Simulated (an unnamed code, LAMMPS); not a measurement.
# Liquid aqueous KCl at 333 K (171 atoms) in motion

How do the atoms of liquid aqueous KCl at 333 K (171 atoms) move, and what local order do they keep?

Method: Kohn-Sham DFT, PBE, PAW (set soft_2), plane waves, in the unnamed code.

This is a report of a sequence of runs, with most program output left out.

**1. Set-up**

The cell holds 171 atoms: 53 O, 106 H, 6 K and 6 Cl. Cell: a = 12.480 Å, b = 12.480 Å, c = 12.480 Å, α = 90.0°, β = 90.0°, γ = 90.0°. 53 H2O, 6 K+, 6 Cl- placed at random, at 1.2 g/cm³; overlaps pushed apart, then 10 ps at 433 K with Joung-Cheatham ions (J. Phys. Chem. B 112, 9020 (2008)); SPC/E water (Berendsen, Grigera and Straatsma, J. Phys. Chem. 91, 6269 (1987)). Snapshot after 20 ps at 333 K and fixed volume.

What the set-up can't give: The network of contacts between molecules at the start is that of the classical potential that made the cell, and needn't be the one that DFT or experiment would give. The functional has no dispersion term, which matters for the binding between molecules or layers. The density was typed from a rule of thumb and may lie off the real one at this temperature. Only the Γ point is sampled, in a cell whose shortest periodic width is 12 Å.

**2. Making the structure**

A classical potential makes the cell.

This step: classical MD, Joung-Cheatham ions (J. Phys. Chem. B 112, 9020 (2008)); SPC/E water (Berendsen, Grigera and Straatsma, J. Phys. Chem. 91, 6269 (1987)) (LAMMPS 22 Jul 2025 - Update 4).

The input, in.lmp:

```
# liquid aqueous KCl
units real
atom_style full
boundary p p p
bond_style harmonic
angle_style harmonic
dihedral_style opls
improper_style harmonic
special_bonds lj 0 0 0.5 coul 0 0 0.75
read_data data.lmp
neigh_modify delay 0 every 1 check yes one 4000
comm_modify cutoff 12.0
timestep 0.5
thermo_style custom step time temp pe press density
thermo_modify norm yes
# push overlapping molecules apart
pair_style soft 2.6
pair_coeff * * 0.0
variable a equal ramp(1,60)
fix ad all adapt 1 pair soft a * * v_a
velocity all create 433 734630 mom yes dist gaussian
fix lim all nve/limit 0.03
fix lan all langevin 433 433 50 734631 zero yes
thermo 1000
run 3000 post no
unfix ad
pair_style lj/cut/coul/long 9.0
pair_modify mix arithmetic tail yes
pair_coeff 1 1 0.1553 3.1660   # O
pair_coeff 2 2 0.0000 1.0000   # H
pair_coeff 3 3 0.4297 2.8384   # K
pair_coeff 4 4 0.0128 4.8305   # Cl
kspace_style pppm 1.0e-4
thermo 100
# [... 17 lines left out ...]
compute msd all msd com yes
thermo 5000
fix md all nvt temp 333 333 100
run 20000 post no
print "== T333: mean square displacement over the hold $(c_msd[4]:%.2f) A^2"
unfix md
uncompute msd
write_dump all custom T333.dump id type xs ys zs modify sort id
```

Launch:

```sh
lmp -in in.lmp -log none -nocite
```

The input also reads data.lmp (atoms, bonds and types; not printed here).

**3. Single point at the start**

A single point comes first, to see the forces before anything moves.

The input, input.yaml:

```yaml
crystal:
  lattice:
    - [12.48006, 0.0, 0.0]
    - [0.0, 12.48006, 0.0]
    - [0.0, 0.0, 12.48006]
  atoms:
    - { symbol: O, position: [0.20382, 0.26188, 0.67494] }
    - { symbol: H, position: [0.17526, 0.21121, 0.73005] }
    - { symbol: H, position: [0.1474, 0.31563, 0.65628] }
    - { symbol: O, position: [0.6636, 0.21156, 0.00194] }
    - { symbol: H, position: [0.63163, 0.1704, 0.94108] }
    - { symbol: H, position: [0.73765, 0.1846, 0.01644] }
    - { symbol: O, position: [0.67985, 0.42995, 0.95551] }
    - { symbol: H, position: [0.68284, 0.35045, 0.96505] }
    - { symbol: H, position: [0.60551, 0.45586, 0.97042] }
    - { symbol: O, position: [0.70608, 0.63701, 0.65218] }
    - { symbol: H, position: [0.73976, 0.69489, 0.6082] }
    - { symbol: H, position: [0.6599, 0.66992, 0.70879] }
    - { symbol: O, position: [0.92423, 0.20407, 0.77394] }
    - { symbol: H, position: [0.89294, 0.13062, 0.78074] }
    - { symbol: H, position: [0.98967, 0.20958, 0.81985] }
    - { symbol: O, position: [0.97068, 0.85747, 0.6347] }
    - { symbol: H, position: [0.96947, 0.93171, 0.60458] }
    - { symbol: H, position: [0.90688, 0.81686, 0.60822] }
    - { symbol: O, position: [0.37045, 0.72917, 0.13934] }
    - { symbol: H, position: [0.36966, 0.80429, 0.11145] }
    - { symbol: H, position: [0.31582, 0.68556, 0.10017] }
    - { symbol: O, position: [0.13962, 0.9171, 0.45459] }
    - { symbol: H, position: [0.12686, 0.83849, 0.46341] }
    - { symbol: H, position: [0.06932, 0.95546, 0.4521] }
    - { symbol: O, position: [0.55681, 0.01456, 0.24738] }
    - { symbol: H, position: [0.60399, 0.94985, 0.24462] }
    - { symbol: H, position: [0.50089, 0.00929, 0.19022] }
    - { symbol: O, position: [0.8051, 0.48458, 0.77997] }
    - { symbol: H, position: [0.76213, 0.53007, 0.72992] }
    - { symbol: H, position: [0.75614, 0.44925, 0.83265] }
    - { symbol: O, position: [0.63252, 0.25842, 0.7399] }
    - { symbol: H, position: [0.62192, 0.18354, 0.76639] }
    [... 133 atom lines left out ...]
    - { symbol: Cl, position: [0.61104, 0.01696, 0.71324] }
    - { symbol: Cl, position: [0.05742, 0.75785, 0.20518] }
    - { symbol: Cl, position: [0.28484, 0.37958, 0.15891] }
    - { symbol: Cl, position: [0.03511, 0.36675, 0.53768] }
    - { symbol: Cl, position: [0.38638, 0.95435, 0.0787] }
    - { symbol: Cl, position: [0.78195, 0.77173, 0.44115] }
kpoints:
  mp_grid: { grid: [1, 1, 1] }
hamiltonian:
  xc: pbe
scf:
  occupations: { method: fixed }
output:
  forces: true
```

Launch:

```sh
dft run input.yaml --threads 4 --pin off --max-ram 8192MiB --backend cpu --events-out ev --progress --plain --runs-dir out
```

Wall time 14 s (4 threads of Arm Neoverse V2, shared host); peak memory 2.4 GiB.

Read from the output:

* free energy: -47501.5897 eV
* free energy per atom: -277.7871 eV/atom
* SCF cycles: 9
* r.m.s. force component: 0.5375 eV/Å
* longest force: 1.481 eV/Å
* Fermi energy: -1.304 eV

The r.m.s. force component of 0.54 eV/Å sets the starting point.

Length of the force by element:

```csv
element,coordination,atoms,mean length of the force (eV/Å),spread,least,most
Cl,all,6,0.549,0.184,0.306,0.812
H,all,106,1.03,0.241,0.485,1.48
K,all,6,0.488,0.281,0.161,0.904
O,all,53,0.665,0.232,0.283,1.25
```

**4. Dynamics at 333 K**

Without a thermostat the total energy must stay constant, which tests forces and time step. The time step is 0.5 fs, short enough for the stretching of bonds to hydrogen.

input.yaml: that of step 3 with these lines changed.

```diff
@@ -15 +15,8 @@
   forces: true
+md:
+  timestep: 0.5
+  n_steps: 208
+  ensemble: nve
+  temperature: 333
+  initial_velocities: maxwell_boltzmann
+  seed: 3547
```

Wall time 34 min (4 threads); peak memory 2.3 GiB.

The program notes that it switched symmetry off.

The trajectory, sampled:

| time (fs) | T (K) | potential (meV/atom) | conserved (meV/atom) |
| --- | --- | --- | --- |
| 0.0 | 333 | 0.0 | 0.00 |
| 7.0 | 321 | 1.7 | 0.10 |
| 14.0 | 388 | -7.1 | -0.04 |
| 21.0 | 367 | -4.3 | 0.08 |
| 27.5 | 379 | -5.8 | 0.04 |
| 34.5 | 389 | -7.2 | 0.04 |
| 41.5 | 395 | -7.9 | 0.04 |
| 48.5 | 381 | -6.1 | 0.03 |
| 55.5 | 371 | -4.9 | 0.04 |
| 62.5 | 372 | -5.0 | 0.03 |
| 69.5 | 365 | -4.0 | 0.05 |
| 76.5 | 372 | -5.0 | 0.05 |
| 83.0 | 370 | -4.7 | 0.06 |
| 90.0 | 388 | -7.1 | -0.01 |
| 97.0 | 367 | -4.3 | 0.09 |
| 104.0 | 392 | -7.7 | -0.02 |

Mean square displacement from the first frame to the last: O 0.35 Å², H 0.52 Å², K 0.15 Å², Cl 0.15 Å².

Mean square displacement against time lag:

| time lag (fs) | Cl (Å²) | H (Å²) | K (Å²) | O (Å²) |
| --- | --- | --- | --- | --- |
| 0.5 | 6.2e-6 | 2.3e-4 | 5.8e-6 | 1.6e-5 |
| 2.5 | 1.5e-4 | 0.00544 | 1.5e-4 | 3.9e-4 |
| 4.5 | 4.9e-4 | 0.0156 | 4.7e-4 | 0.00123 |
| 6.5 | 0.00102 | 0.0283 | 9.7e-4 | 0.00252 |
| 9.0 | 0.00192 | 0.0473 | 0.00185 | 0.00475 |
| 11.0 | 0.00283 | 0.0657 | 0.00276 | 0.00702 |
| 13.0 | 0.00391 | 0.0857 | 0.00384 | 0.00971 |
| 15.5 | 0.00549 | 0.110 | 0.00542 | 0.0136 |
| 17.5 | 0.00692 | 0.128 | 0.00687 | 0.0172 |
| 19.5 | 0.00851 | 0.147 | 0.00850 | 0.0211 |
| 21.5 | 0.0102 | 0.167 | 0.0103 | 0.0255 |
| 24.0 | 0.0126 | 0.191 | 0.0127 | 0.0314 |
| 26.0 | 0.0147 | 0.208 | 0.0149 | 0.0364 |
| 28.0 | 0.0169 | 0.223 | 0.0172 | 0.0418 |
| 30.5 | 0.0198 | 0.239 | 0.0203 | 0.0490 |
| 32.5 | 0.0222 | 0.249 | 0.0229 | 0.0550 |
| 34.5 | 0.0248 | 0.256 | 0.0257 | 0.0612 |
| 36.5 | 0.0275 | 0.261 | 0.0287 | 0.0676 |
| 39.0 | 0.0311 | 0.265 | 0.0326 | 0.0760 |
| 41.0 | 0.0341 | 0.269 | 0.0358 | 0.0830 |
| 43.0 | 0.0372 | 0.273 | 0.0393 | 0.0901 |
| 45.5 | 0.0412 | 0.277 | 0.0437 | 0.0993 |
| 47.5 | 0.0446 | 0.281 | 0.0474 | 0.107 |
| 49.5 | 0.0480 | 0.285 | 0.0512 | 0.114 |
| 52.0 | 0.0524 | 0.290 | 0.0560 | 0.124 |

The drift taken off is the plain mean over atoms, not the centre of mass, so with hydrogen in the cell the heavy atoms' values at short lags are too large.

Over the second half of 104 fs the temperature averages 375 K with swings of 10 K r.m.s. The conserved energy stays within 0.21 meV/atom, peak to peak. From first frame to last H has the largest mean square displacement, 0.52 Å² at the end; the farthest move is 1.85 Å. The run spans 0.10 ps, too short for its means to be equilibrium values.

**5. Distances and neighbours late in the run**

The g(r) is a mean over the second half; what follows it is taken at the last frame.

Bonds before and after, by the cutoffs listed below:

| pair | bonds before | bonds after | mean before (Å) | mean after (Å) | spread before (Å) | spread after (Å) |
| --- | --- | --- | --- | --- | --- | --- |
| H-O | 106 | 106 | 1.000 | 0.989 | 0.000 | 0.025 |
| Cl-K | 8 | 8 | 3.254 | 3.250 | 0.152 | 0.155 |

Density 1.20 g/cm³, 11.37 Å³ an atom.

Mean of 15 frames. g(r), total and by pair (bins of 0.2 Å):

```
r (Å)  total   H-H    H-O  H-Cl   H-K   O-O  O-Cl
 0.90   4.05  0.00  10.55  0.00  0.00  0.00  0.00
 1.10   1.71  0.00   4.45  0.00  0.00  0.00  0.00
 1.30   0.00  0.00   0.00  0.00  0.00  0.00  0.00
 1.50   0.88  2.17   0.11  0.00  0.00  0.00  0.00
 1.70   0.64  0.83   0.82  0.00  0.00  0.00  0.00
 1.90   0.54  0.33   1.00  0.58  0.00  0.00  0.00
 2.10   0.59  0.87   0.41  2.20  0.00  0.00  0.00
 2.30   0.63  1.14   0.28  1.83  0.00  0.00  0.00
 2.50   0.63  1.09   0.30  1.06  0.00  0.35  0.00
 2.70   0.76  0.87   0.42  0.65  0.26  1.90  0.00
 2.90   0.94  0.82   0.86  0.36  0.85  1.78  0.84
 3.10   1.23  1.02   1.37  0.24  1.86  1.30  2.47
 3.30   1.31  1.03   1.60  0.43  1.88  1.11  2.02
 3.50   1.22  1.02   1.42  1.29  1.70  1.12  1.07
 3.70   1.15  1.15   1.21  1.25  1.29  1.13  0.95
 3.90   1.10  1.16   1.08  0.96  1.12  1.29  0.58
 4.10   1.04  1.08   0.99  1.02  1.04  1.23  0.59
 4.30   0.95  0.98   0.89  1.09  0.64  0.96  1.09
 4.50   0.95  0.96   0.96  0.94  0.69  0.91  1.21
 4.70   0.95  0.99   0.93  0.87  0.95  0.91  1.02
 4.90   0.93  0.97   0.89  0.99  0.95  0.81  0.96
 5.10   0.95  0.98   0.93  1.05  1.23  0.71  1.01
 5.30   0.97  0.90   1.00  1.06  1.08  0.95  1.29
 5.50   0.99  0.98   1.00  0.97  0.99  0.92  1.25
 5.70   1.01  1.02   0.98  1.19  1.16  0.91  1.29
 5.90   1.04  1.07   1.00  1.16  0.87  1.08  0.84
 6.10   1.03  1.00   1.02  1.21  0.99  1.02  1.12
```

Bonds by pair of elements; cutoffs follow the first minimum of g(r), held within bounds set by covalent radii, and pairs that aren't listed don't count as bonded:

```
pair A-B  cutoff (Å)  bonds  mean length (Å)  spread (Å)  shortest (Å)  B about A  A about B
     H-O        1.21    106            0.989       0.025         0.937          1          2
     O-K        3.58     32             3.02       0.307          2.48      0.604       5.33
    Cl-K        3.68      8             3.25       0.155          3.01       1.33       1.33
```

The cutoff for O-K falls short of the minimum of g(r), so counts run low and odd coordinations can be artefacts.

How many atoms have how many bonded neighbours:

```csv
element,mean,0,1,2,3,4,5,6,7,8
Cl,1.33,1,3,1,1,0,0,0,0,0
H,1,0,106,0,0,0,0,0,0,0
K,6.67,0,0,0,0,0,1,2,1,2
O,2.60,0,0,27,21,4,1,0,0,0
```

Bond angles (no mean is given where the spread exceeds 20°):

| angle | count | mean (°) | spread (°) |
| --- | --- | --- | --- |
| O-K-O | 77 | - | - |
| H-O-K | 64 | - | - |
| H-O-H | 53 | 108 | 4.8 |
| Cl-K-O | 36 | - | - |
| K-O-K | 7 | 99.1 | 10.5 |

Hydrogen bonds between water molecules (O–O under 3.5 Å, H–O···O angle under 30°):

```
hydrogen bonds to other water  molecules
                            0          0
                            1          9
                            2         17
                            3         15
                            4         10
                            5          2
```

First shells of the ions:

| ion | count | shell | mean number |
| --- | --- | --- | --- |
| K | 6 | water O within 3.6 A | 5.5 |

Bond length by coordination (bonds to H left out):

```
element  coordination  atoms  mean bond length (Å)
     Cl             1      3                  3.30
     Cl             2      1                  3.24
     Cl             3      1                  3.21
      K             5      1                  3.02
      K             6      2                  2.93
      K             7      1                  3.24
      K             8      2                  3.10
      O             3     21                  2.98
      O             4      4                  3.02
      O             5      1                  3.21
```

The 53 water molecules hold 2.6 hydrogen bonds each to other water on average, with a mean O–O distance of 2.89 Å. Ion shells in this frame: K 5.5 (water O within 3.6 Å).

(Part 1 of 2 ends here.)

[Logs are printed without paths, hosts, clocks, repeated set-up lines and the standing remarks that a program may print on its own settings, such as how far it seeks lower states.]

[Hosts, paths, dates, database ids (printed as entryN), source tags and the programs' standing remarks are cut or masked in the printed files.]
